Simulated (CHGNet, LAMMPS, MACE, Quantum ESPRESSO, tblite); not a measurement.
# Bulk modulus two ways: amorphous 32Ga2O3-68GeO2 (mol %) (69 atoms), MACE MPA-0 medium

The cell holds 69 atoms (12 Ga, 13 Ge and 44 O). Recipe: 69 atoms (12 Fe, 13 Ge, 44 O) placed at random at 3.56 g/cm³, melted at 5000 K for 10 ps at fixed volume with the Morse and Coulomb pair potential with partial charges (Pedone, Malavasi, Menziani, Cormack and Segre, J. Phys. Chem. B 110, 11780 (2006)). Quenched from 5000 K to 300 K at 20 K/ps and fixed volume, held 5 ps, then minimised at fixed cell. Then Fe was replaced by Ga and the cell scaled by 1.006 (the potential has no terms for the new elements, so the cell is a start for a DFT relaxation). Then the atoms were relaxed with MACE MPA-0 medium in the fixed cell.

Calculated with MACE MPA-0 medium: MACE MPA-0 medium, trained on PBE(+U) plane-wave data, no dispersion term. The cell is scaled evenly by ±3 % in volume, and MACE MPA-0 medium relaxes the atoms at each volume before the single point.

```
volume (Å³/atom)  energy less the middle row's (meV/atom)  pressure (GPa)
          15.486                                   -7.298          -1.687
          15.965                                    0.000          -3.110
          16.444                                    9.964          -3.847
```

**Question.** Find the bulk modulus at the middle volume from the pressures and from the energies, and check the printed pressure against the slope of the energy (1 meV/Å³ = 0.16022 GPa).

**Working.**

The step is h = 0.4789 Å³. From pressures: B = −V dP/dV = 15.965 × (-1.687 − (-3.847)) / (2 × 0.4789) = 36.0 GPa.

From energies: B = V d²E/dV² = 15.965 × (-7.298 + (9.964)) / 0.4789² = 185.6 meV/Å³ = 29.7 GPa.

Slope: P = −dE/dV = −(9.964 − (-7.298)) / (2 × 0.4789) = -18.0 meV/Å³ = -2.89 GPa, against -3.11 GPa printed.

The modulus from energies lies 17 % under that from pressures.

A central difference over ±3 % overstates P by about B(1 + B′)(0.03)²/6, some 0.03 GPa for B′ = 4, which is small against the gap found.

Limits: three points, a static cell at zero temperature, the cell shape held; the modulus is that at -3.1 GPa, not at zero pressure.

Measured cost of this study's runs, whether or not they are used above (Ga12Ge13O44, 69 atoms), on shared hosts:

| program | run | hardware | runs | wall time |
| --- | --- | --- | --- | --- |
| LAMMPS | preparing the cell | 1 thread of Arm Neoverse V1 | 1 | 44 s |

[Logs are printed without paths, hosts, clocks, repeated set-up lines and the standing remarks that a program may print on its own settings, such as how far it seeks lower states.]

[Hosts, paths, dates, database ids (printed as entryN), source tags and the programs' standing remarks are cut or masked in the printed files.]

[This study's Quantum ESPRESSO runs used version 7.5.]
